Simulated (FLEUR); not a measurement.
# Magnetic state of EuZn2As2 from several starts, part 2 of 3

Aim: find out whether EuZn2As2 carries moments, and which collinear order costs least.

FLEUR MaX-R8.1; PBE with U = 6 eV on Eu f; all-electron FLAPW, Dirac cores, scalar-relativistic bands.

So far, largest spin moment in the muffin-tin sphere (μB): step 2 (start 1: ferro +) 6.96.

### Step 3. Order 2, typed as antiferro q=(0,1/2,0) +-

An opposed order shows whether neighbours prefer unlike signs.

The cell is doubled to 10 atoms to hold this order. The mesh is halved along the doubled vector, so that both cells sample the same points. The k list default-1 (kpts.xml, not shown) is a Γ-centred 10×5×6 mesh.

inp.xml reads:

```
<?xml version="1.0" encoding="UTF-8" standalone="no"?>
<fleurInput fleurInputVersion="0.39">
   <comment>
      EuZn2As2
   </comment>
   <calculationSetup>
      <cutoffs Kmax="3.6" Gmax="10.8" GmaxXC="10.8" numbands="0"/>
      <scfLoop itmax="120" minDistance="0.0001" maxIterBroyd="15" imix="Anderson" alpha="0.05" precondParam="0.0" spinf="2.0" sdNocoIR="T"/>
      <coreElectrons ctail="T" frcor="F" kcrel="0" coretail_lmax="0"/>
      <xcFunctional name="pbe" relativisticCorrections="F"/>
      <magnetism jspins="2"/>
      <soc l_soc="F" theta="0.0" phi="0.0" spav="F"/>
      <expertModes spex="0" secvar="F"/>
      <geometryOptimization l_f="F" forcealpha="1.0" forcemix="BFGS" epsdisp="0.00001" epsforce="0.00001"/>
      <ldaU l_linMix="F" mixParam="0.05" spinf="1.0"/>
   </calculationSetup>
   <cell>
      <bzIntegration valenceElectrons="142.0" mode="hist" fermiSmearingEnergy="0.0055124">
         <kPointListSelection listName="default-1"/>
         <xi:include xmlns:xi="http://www.w3.org/2001/XInclude" href="kpts.xml"> </xi:include>
      </bzIntegration>
      <xi:include xmlns:xi="http://www.w3.org/2001/XInclude" href="sym.xml"> </xi:include>
      <bulkLattice scale="1.0">
         <bravaisMatrix>
            <row-1>    7.9500911686345983    -0.0000000000566918     0.0000000000000000</row-1>
            <row-2>   -7.9500911685212152    13.7699618286591647     0.0000000000000000</row-2>
            <row-3>    0.0000000000000000     0.0000000000000000    13.3936180668266296</row-3>
         </bravaisMatrix>
      </bulkLattice>
   </cell>
   <atomSpecies>
      <species name="Europium (7.001" element="Eu" atomicNumber="63">
         <mtSphere radius="2.8" gridPoints="925" logIncrement="0.014"/>
         <atomicCutoffs lmax="10" lnonsphr="8"/>
         <electronConfig flipSpins="F">
            <coreConfig>(1s1/2) (2s1/2) (2p1/2) (2p3/2) (3s1/2) (3p1/2) (3p3/2) (4s1/2) (3d3/2) (3d5/2) (4p1/2) (4p3/2) (4d3/2) (4d5/2)</coreConfig>
            <valenceConfig>(5s1/2) (5p1/2) (5p3/2) (6s1/2) (4f5/2) (4f7/2)</valenceConfig>
            <stateOccupation state="(4f5/2)" spinUp="3.0" spinDown="0.0"/>
            <stateOccupation state="(4f7/2)" spinUp="4.0" spinDown="0.0"/>
         </electronConfig>
         <energyParameters s="6" p="6" d="5" f="4"/>
         <ldaU l="3" U="6.0" J="0.0" l_amf="F"/>
         <lo type="SCLO" l="0" n="5" eDeriv="0"/>
         <lo type="SCLO" l="1" n="5" eDeriv="0"/>
      </species>
      <species name="Europium (-7.001" element="Eu" atomicNumber="63">
         <mtSphere radius="2.8" gridPoints="925" logIncrement="0.014"/>
         <atomicCutoffs lmax="10" lnonsphr="8"/>
         <electronConfig flipSpins="F">
            <coreConfig>(1s1/2) (2s1/2) (2p1/2) (2p3/2) (3s1/2) (3p1/2) (3p3/2) (4s1/2) (3d3/2) (3d5/2) (4p1/2) (4p3/2) (4d3/2) (4d5/2)</coreConfig>
            <valenceConfig>(5s1/2) (5p1/2) (5p3/2) (6s1/2) (4f5/2) (4f7/2)</valenceConfig>
            <stateOccupation state="(4f5/2)" spinUp="0.0" spinDown="3.0"/>
            <stateOccupation state="(4f7/2)" spinUp="0.0" spinDown="4.0"/>
         </electronConfig>
         <energyParameters s="6" p="6" d="5" f="4"/>
         <ldaU l="3" U="6.0" J="0.0" l_amf="F"/>
         <lo type="SCLO" l="0" n="5" eDeriv="0"/>
         <lo type="SCLO" l="1" n="5" eDeriv="0"/>
      </species>
      <species name="Zinc (Zn)" element="Zn" atomicNumber="30">
         <mtSphere radius="2.33" gridPoints="771" logIncrement="0.016"/>
         <atomicCutoffs lmax="8" lnonsphr="6"/>
         <electronConfig flipSpins="F">
            <coreConfig>(1s1/2) (2s1/2) (2p1/2) (2p3/2) (3s1/2) (3p1/2) (3p3/2)</coreConfig>
            <valenceConfig>(4s1/2) (3d3/2) (3d5/2)</valenceConfig>
         </electronConfig>
         <energyParameters s="4" p="4" d="3" f="4"/>
      </species>
      <species name="Arsenic (As)" element="As" atomicNumber="33">
         <mtSphere radius="2.33" gridPoints="771" logIncrement="0.016"/>
         <atomicCutoffs lmax="8" lnonsphr="6"/>
         <electronConfig flipSpins="F">
            <coreConfig>(1s1/2) (2s1/2) (2p1/2) (2p3/2) (3s1/2) (3p1/2) (3p3/2)</coreConfig>
            <valenceConfig>(4s1/2) (3d3/2) (3d5/2) (4p1/2) (4p3/2)</valenceConfig>
            <stateOccupation state="(4p1/2)" spinUp="0.500000" spinDown="0.500000"/>
            <stateOccupation state="(4p3/2)" spinUp="1.000000" spinDown="1.000000"/>
         </electronConfig>
         <energyParameters s="4" p="4" d="3" f="4"/>
      </species>
   </atomSpecies>
   <atomGroups>
      <atomGroup species="Europium (7.001">
         <relPos label="                   1">.0000000000 .0000000000 .0000000000</relPos>
         <force calculate="T" relaxXYZ="TTT"/>
      </atomGroup>
      <atomGroup species="Europium (-7.001">
         <relPos label="                   2">.0000000000 1.000/2.000 .0000000000</relPos>
         <force calculate="T" relaxXYZ="TTT"/>
      </atomGroup>
      <atomGroup species="Zinc (Zn)">
         <relPos label="                   3">-1.000/3.000 1.000/6.000 .3675067300</relPos>
         <relPos label="                   6">1.000/3.000 -1.000/6.000 -.3675067300</relPos>
         <force calculate="T" relaxXYZ="TTT"/>
      </atomGroup>
      <atomGroup species="Zinc (Zn)">
         <relPos label="                   4">-1.000/3.000 -1.000/3.000 .3675067300</relPos>
         <relPos label="                   5">1.000/3.000 1.000/3.000 -.3675067300</relPos>
         <force calculate="T" relaxXYZ="TTT"/>
      </atomGroup>
      <atomGroup species="Arsenic (As)">
         <relPos label="                   7">-1.000/3.000 1.000/6.000 -.2669468700</relPos>
         <relPos label="                  10">1.000/3.000 -1.000/6.000 .2669468700</relPos>
         <force calculate="T" relaxXYZ="TTT"/>
      </atomGroup>
      <atomGroup species="Arsenic (As)">
         <relPos label="                   8">-1.000/3.000 -1.000/3.000 -.2669468700</relPos>
         <relPos label="                   9">1.000/3.000 1.000/3.000 .2669468700</relPos>
         <force calculate="T" relaxXYZ="TTT"/>
      </atomGroup>
   </atomGroups>
   <output dos="F" band="F" slice="F">
      <bandDOS minEnergy="-.5*Htr" maxEnergy="0.5*Htr" sigma="0.015" storeEVData="T"/>
      <plotting iplot="0" polar="F">
         <plot TwoD="T" vec1="  1.0  0.0  0.0" vec2="  0.0  1.0  0.0" vec3="  0.0  0.0  1.0" zero="  0.0  0.0  0.0" file="plot"/>
      </plotting>
      <moessbauerParams electricFieldGradient="F" isomerShift="F" coreHyperfine="F" valenceHyperfine="F"/>
   </output>
</fleurInput>
```

crystal.txt reads:

```
EuZn2As2
&input film=F cartesian=F /
4.20700707110  -0.00000000003  0.00000000000
-4.20700707104  7.28674999483  0.00000000000
0.00000000000  0.00000000000  7.08759745260
1.8897261246
1.0 1.0 1.0

10
63 0.00000000000  0.00000000000  0.00000000000 : 7.001
63 0.00000000000  0.50000000000  0.00000000000 : -7.001
30 0.66666666500  0.16666666500  0.36750673000
30 0.66666666500  0.66666666500  0.36750673000
30 0.33333333500  0.33333333500  0.63249327000
30 0.33333333500  0.83333333500  0.63249327000
33 0.66666666500  0.16666666500  0.73305313000
33 0.66666666500  0.66666666500  0.73305313000
33 0.33333333500  0.33333333500  0.26694687000
33 0.33333333500  0.83333333500  0.26694687000

&kpt div1=10 div2=5 div3=6 gamma=T /
```

On the command line:

```sh
OMP_NUM_THREADS=1 inpgen -f crystal.txt > inpgen.log  # inp.xml is then edited as shown
OMP_NUM_THREADS=1 mpirun -n 4 fleur_MPI > fleur.log
```

Log:

```text
[banner, memory and clock lines left out]
Welcome to FLEUR        (www.flapw.de)
      MaX-Release 8.1          (www.max-centre.eu)

 ========== k-point set info ==========
 Selected k-point list: default-1
 k-point list type: mesh
 10 x 5 x 6
 Number of k points: 152

 ------------Calculation Setup---------------------------
 Number of PE/node        :            4
 Number of OMP-threads    :            1
 k-points in parallel     :            4
 pe's per k-point         :            1
 No of k-point loops      :           38
 Eigenvalue solver        :       lapack
 Number of basis functions:         1232
 Approximate size of matrices (H+S) per k-point:         0.023 GB
 Iteration:     1   Distance:       7.50035260 me/bohr^3
 Iteration:     2   Distance:       6.39036768 me/bohr^3
 Iteration:     3   Distance:       3.81756261 me/bohr^3
 Iteration:     4   Distance:       2.06422680 me/bohr^3
 Iteration:     5   Distance:       1.31836139 me/bohr^3
 Iteration:     6   Distance:       0.74381101 me/bohr^3
 Iteration:     7   Distance:       0.40130201 me/bohr^3
 Iteration:     8   Distance:       0.21061042 me/bohr^3
 Iteration:     9   Distance:       0.06850136 me/bohr^3
 Iteration:    10   Distance:       0.05731839 me/bohr^3
 Iteration:    11   Distance:       0.01023571 me/bohr^3
 Iteration:    12   Distance:       0.00568783 me/bohr^3
 Iteration:    13   Distance:       0.00311473 me/bohr^3
 Iteration:    14   Distance:       0.00127314 me/bohr^3
 Iteration:    15   Distance:       0.00115302 me/bohr^3
 Iteration:    16   Distance:       0.00092586 me/bohr^3
 Iteration:    17   Distance:       0.00037628 me/bohr^3
 Iteration:    18   Distance:       0.00014558 me/bohr^3
 Iteration:    19   Distance:       0.00008188 me/bohr^3

 ********************************************************************
 Run finished successfully
 Stop message:
   all done
 ********************************************************************

--- out.xml (last complete iteration) ---
<iteration numberForCurrentRun="   19" overallNumber="   19">
         [... left out ...]
         <bandgap value="0.4176889165" units="eV"/>
         <sumValenceSingleParticleEnergies value="-46.7355504051" units="Htr"/>
         <FermiEnergy value="0.2640960985" units="Htr"/>
         <valenceDensity>
            <mtCharges spin="1">
               <mtCharge atomType="1" total="11.0828772" s="1.0457224" p="2.9345742" d="0.2125453" f="6.8878259"/>
               <mtCharge atomType="2" total="4.1250664" s="1.0358297" p="2.9038027" d="0.1653196" f="0.0179273"/>
               <mtCharge atomType="3" total="5.3935508" s="0.2751628" p="0.2248622" d="4.8863713" f="0.0058298"/>
               <mtCharge atomType="4" total="5.3907662" s="0.2746986" p="0.2223105" d="4.8865933" f="0.0058376"/>
               <mtCharge atomType="5" total="6.7014843" s="0.6834579" p="1.0144401" d="4.9986946" f="0.0036939"/>
               <mtCharge atomType="6" total="6.7062810" s="0.6846252" p="1.0184826" d="4.9984177" f="0.0035863"/>
            </mtCharges>
            <mtCharges spin="2">
               <mtCharge atomType="1" total="4.1250664" s="1.0358297" p="2.9038027" d="0.1653196" f="0.0179273"/>
               <mtCharge atomType="2" total="11.0828772" s="1.0457224" p="2.9345742" d="0.2125453" f="6.8878259"/>
               <mtCharge atomType="3" total="5.3907662" s="0.2746986" p="0.2223105" d="4.8865933" f="0.0058376"/>
               <mtCharge atomType="4" total="5.3935508" s="0.2751628" p="0.2248622" d="4.8863713" f="0.0058298"/>
               <mtCharge atomType="5" total="6.7062810" s="0.6846252" p="1.0184826" d="4.9984177" f="0.0035863"/>
               <mtCharge atomType="6" total="6.7014843" s="0.6834579" p="1.0144401" d="4.9986946" f="0.0036939"/>
            </mtCharges>
            <spinDependentCharge spin="1" total="71.0000000" interstitial="7.4078917" mtSpheres="63.5921083"/>
            <spinDependentCharge spin="2" total="71.0000000" interstitial="7.4078917" mtSpheres="63.5921083"/>
            <totalCharge value="142.0000000001"/>
         </valenceDensity>
         [... left out ...]
         <magneticMomentsInMTSpheres units="muBohr">
            <globalMagMoment atomType="1" vec="0.00000   0.00000   6.95781"/>
            <localMagMoment atomType="1" vec="0.00000   0.00000   6.95781"/>
            <globalMagMoment atomType="2" vec="0.00000   0.00000  -6.95781"/>
            <localMagMoment atomType="2" vec="0.00000   0.00000  -6.95781"/>
            <globalMagMoment atomType="3" vec="0.00000   0.00000   0.00278"/>
            <localMagMoment atomType="3" vec="0.00000   0.00000   0.00278"/>
            <globalMagMoment atomType="4" vec="0.00000   0.00000  -0.00278"/>
            <localMagMoment atomType="4" vec="0.00000   0.00000  -0.00278"/>
            <globalMagMoment atomType="5" vec="0.00000   0.00000  -0.00480"/>
            <localMagMoment atomType="5" vec="0.00000   0.00000  -0.00480"/>
            <globalMagMoment atomType="6" vec="0.00000   0.00000   0.00480"/>
            <localMagMoment atomType="6" vec="0.00000   0.00000   0.00480"/>
         </magneticMomentsInMTSpheres>
         [... left out ...]
         <totalEnergy value="   -37934.0302164447" units="Htr">
            <sumOfEigenvalues value="   -22674.4448081195">
               <coreElectrons value="-22627.7092577144"/>
               <valenceElectrons value="-46.7355504051"/>
            </sumOfEigenvalues>
            <densityCoulombPotentialIntegral value="-61394.7809847319"/>
            <densityEffectivePotentialIntegral value="-62841.3499608917"/>
            <chargeDenXCDenIntegral value="-1109.8476924059"/>
            <FockExchangeEnergyValence value="0.0000000000"/>
            <FockExchangeEnergyCore value="0.0000000000"/>
         [... left out ...]
            <dftUCorrection value="-1.4944176125"/>
            <tkbTimesEntropy value="0.0006770291"/>
            <freeEnergy value="-37934.0308934738"/>
            <extrapolationTo0K value="-37934.0305549593"/>
         </totalEnergy>
         <ldaUDensityMatrix>
            <densityMatrixFor spin="1" atomType="1" uIndex="1" l="3" U="6.00000000" J="0.00000000">
               (+0.98335,+0.00000) (+0.00000,+0.00014) (+0.00007,+0.00000) (+0.00000,+0.00073) (-0.00010,+0.00000) (+0.00000,-0.00003) (-0.00118,+0.00000)
               (+0.00000,-0.00014) (+0.98499,+0.00000) (+0.00000,+0.00017) (+0.00003,+0.00000) (+0.00000,-0.00129) (+0.00006,+0.00000) (+0.00000,+0.00003)
               (+0.00007,+0.00000) (+0.00000,-0.00017) (+0.98308,+0.00000) (+0.00000,+0.00001) (+0.00018,+0.00000) (+0.00000,+0.00129) (-0.00010,+0.00000)
               (+0.00000,-0.00073) (+0.00003,+0.00000) (+0.00000,-0.00001) (+0.98498,+0.00000) (+0.00000,-0.00001) (+0.00003,+0.00000) (+0.00000,-0.00073)
               (-0.00010,+0.00000) (+0.00000,+0.00129) (+0.00018,+0.00000) (+0.00000,+0.00001) (+0.98308,+0.00000) (+0.00000,-0.00017) (+0.00007,+0.00000)
               (+0.00000,+0.00003) (+0.00006,+0.00000) (+0.00000,-0.00129) (+0.00003,+0.00000) (+0.00000,+0.00017) (+0.98499,+0.00000) (+0.00000,-0.00014)
               (-0.00118,+0.00000) (+0.00000,-0.00003) (-0.00010,+0.00000) (+0.00000,+0.00073) (+0.00007,+0.00000) (+0.00000,+0.00014) (+0.98335,+0.00000)
            </densityMatrixFor>
            <densityMatrixFor spin="1" atomType="2" uIndex="2" l="3" U="6.00000000" J="0.00000000">
               (+0.00169,+0.00000) (+0.00000,-0.00001) (+0.00001,+0.00000) (+0.00000,+0.00122) (-0.00001,+0.00000) (+0.00000,-0.00001) (+0.00046,+0.00000)
               (+0.00000,+0.00001) (+0.00423,+0.00000) (+0.00000,-0.00002) (-0.00001,+0.00000) (+0.00000,+0.00083) (+0.00000,+0.00000) (+0.00000,+0.00001)
               (+0.00001,+0.00000) (+0.00000,+0.00002) (+0.00209,+0.00000) (+0.00000,-0.00001) (+0.00001,+0.00000) (+0.00000,-0.00083) (-0.00001,+0.00000)
               (+0.00000,-0.00122) (-0.00001,+0.00000) (+0.00000,+0.00001) (+0.00190,+0.00000) (+0.00000,+0.00001) (-0.00001,+0.00000) (+0.00000,-0.00122)
               (-0.00001,+0.00000) (+0.00000,-0.00083) (+0.00001,+0.00000) (+0.00000,-0.00001) (+0.00209,+0.00000) (+0.00000,+0.00002) (+0.00001,+0.00000)
               (+0.00000,+0.00001) (+0.00000,+0.00000) (+0.00000,+0.00083) (-0.00001,+0.00000) (+0.00000,-0.00002) (+0.00423,+0.00000) (+0.00000,+0.00001)
               (+0.00046,+0.00000) (+0.00000,-0.00001) (-0.00001,+0.00000) (+0.00000,+0.00122) (+0.00001,+0.00000) (+0.00000,-0.00001) (+0.00169,+0.00000)
            </densityMatrixFor>
            <densityMatrixFor spin="2" atomType="1" uIndex="1" l="3" U="6.00000000" J="0.00000000">
               (+0.00169,+0.00000) (+0.00000,-0.00001) (+0.00001,+0.00000) (+0.00000,+0.00122) (-0.00001,+0.00000) (+0.00000,-0.00001) (+0.00046,+0.00000)
               (+0.00000,+0.00001) (+0.00423,+0.00000) (+0.00000,-0.00002) (-0.00001,+0.00000) (+0.00000,+0.00083) (+0.00000,+0.00000) (+0.00000,+0.00001)
               (+0.00001,+0.00000) (+0.00000,+0.00002) (+0.00209,+0.00000) (+0.00000,-0.00001) (+0.00001,+0.00000) (+0.00000,-0.00083) (-0.00001,+0.00000)
               (+0.00000,-0.00122) (-0.00001,+0.00000) (+0.00000,+0.00001) (+0.00190,+0.00000) (+0.00000,+0.00001) (-0.00001,+0.00000) (+0.00000,-0.00122)
               (-0.00001,+0.00000) (+0.00000,-0.00083) (+0.00001,+0.00000) (+0.00000,-0.00001) (+0.00209,+0.00000) (+0.00000,+0.00002) (+0.00001,+0.00000)
               (+0.00000,+0.00001) (+0.00000,+0.00000) (+0.00000,+0.00083) (-0.00001,+0.00000) (+0.00000,-0.00002) (+0.00423,+0.00000) (+0.00000,+0.00001)
               (+0.00046,+0.00000) (+0.00000,-0.00001) (-0.00001,+0.00000) (+0.00000,+0.00122) (+0.00001,+0.00000) (+0.00000,-0.00001) (+0.00169,+0.00000)
            </densityMatrixFor>
            <densityMatrixFor spin="2" atomType="2" uIndex="2" l="3" U="6.00000000" J="0.00000000">
               (+0.98335,+0.00000) (+0.00000,+0.00014) (+0.00007,+0.00000) (+0.00000,+0.00073) (-0.00010,+0.00000) (+0.00000,-0.00003) (-0.00118,+0.00000)
               (+0.00000,-0.00014) (+0.98499,+0.00000) (+0.00000,+0.00017) (+0.00003,+0.00000) (+0.00000,-0.00129) (+0.00006,+0.00000) (+0.00000,+0.00003)
               (+0.00007,+0.00000) (+0.00000,-0.00017) (+0.98308,+0.00000) (+0.00000,+0.00001) (+0.00018,+0.00000) (+0.00000,+0.00129) (-0.00010,+0.00000)
[... rest left out ...]
```

Run time: 29 min. Hardware: 4 MPI ranks of Arm Neoverse V1, shared host; peak memory 1.4 GiB.

Spin moment in the muffin-tin sphere by atom:

```csv
atom,spin moment in the muffin-tin sphere (μB)
Eu1,6.96
Eu2,-6.96
Zn3,0.00
Zn4,0.00
Zn5,0.00
Zn6,0.00
As7,0.00
As8,0.00
As9,0.00
As10,0.00
```

This step gave:

- free energy: -1032237.5665 eV
- program's band gap on this mesh (in a metal only a level spacing): 0.4177 eV
- magnetization: 0 μB
- final state: antiferromagnetic

It lies 2.06 meV a seeded atom over the first start, and its largest moment is 6.96 μB against 6.96 μB.

### Step 4. Energies of the orders

Free energies are divided by the number of seeded atoms, so that cells of unlike size compare. Wavevectors q in the names are fractions of the primitive cell's reciprocal vectors.

Orders:

```csv
start,final state,typed order kept,energy over the lowest (meV a seeded atom),largest sphere moment (μB),net moment (μB a primitive cell),mesh matched,CPU time (s)
ferro +,ferromagnetic,yes,0,6.956,6.998,yes,499.9
"antiferro q=(0,1/2,0) +-",antiferromagnetic,yes,2.063,6.958,0,yes,6845
```

(Part 2 of 3 ends here.)

[Logs and program files are shortened in this print: banners, set-up blocks, solver, clock and traceback lines can be left out without a mark of their own.]

[Logs are printed without paths, hosts, clocks, repeated set-up lines and the standing remarks that a program may print on its own settings, such as how far it seeks lower states.]

[Hosts, paths, dates, database ids (printed as entryN), source tags and the programs' standing remarks are cut or masked in the printed files.]

[Where a cell is said to come from a database of computed structures, the database is the Materials Project.]
